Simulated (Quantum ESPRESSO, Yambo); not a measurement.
An input for Yambo 5.3.0 (SnS2 (Berndtite-2T)):

```
HF_and_locXC
gw0
dyson
cohsex
em1s
rim_cut
RandQpts= 1000000
RandGvec= 1 RL
EXXRLvcs= 84 Ry
VXCRLvcs= 336 Ry
Chimod= "HARTREE"
% BndsRnXs
 1 | 98 |
%
NGsBlkXs= 9 Ry
% LongDrXs
 1 | 1 | 1 |
%
% GbndRnge
 1 | 98 |
%
DysSolver= "n"
ExtendOut
% QPkrange
 1 | 1 | 16 | 19 |
 11 | 11 | 16 | 19 |
%
```

The database entry behind the starting cell differs from later determinations by our own check (c about 0.5 % short), so it need not match the best structure at ambient conditions.

```sh
OMP_NUM_THREADS=1 mpirun -n 8 yambo -F gw4.in -J gw4 -C gw4 > gw4.log
```

The stored states that it reads are on a 6×6×4 mesh. It takes space group P-3m1 (No. 164, trigonal). Conventional cell: a = 3.639 Å, b = 3.639 Å, c = 5.868 Å, α = 90.00°, β = 90.00°, γ = 120.00°. Nearest to Sn lie 6 S at 2.56 Å. S has 3 Sn at 2.56 Å nearest. Farther neighbours and most contacts between anions are not listed.

**Question.** Estimate wall time and host memory on 8 MPI ranks of AMD EPYC 7R43, shared host.

It took 3.8 min; on shared hardware allow 1.9 min to 7.6 min. Peak host memory was 6.3 GiB.

The screening grows as filled bands × empty bands × pairs of k points, times the square of the screening basis for the matrix.

[Paths, hosts, dates, memory and timing lines, banners, echoed tables and standing remarks are left out of the program output.]

[Logs are printed without paths, hosts, clocks, repeated set-up lines and the standing remarks that a program may print on its own settings, such as how far it seeks lower states.]

[Runs of the session that timed out or met a known fault of the program may be left out.]

[Hosts, paths, dates, database ids (printed as entryN), source tags and the programs' standing remarks are cut or masked in the printed files.]

[This study's Quantum ESPRESSO runs used version 7.5.]
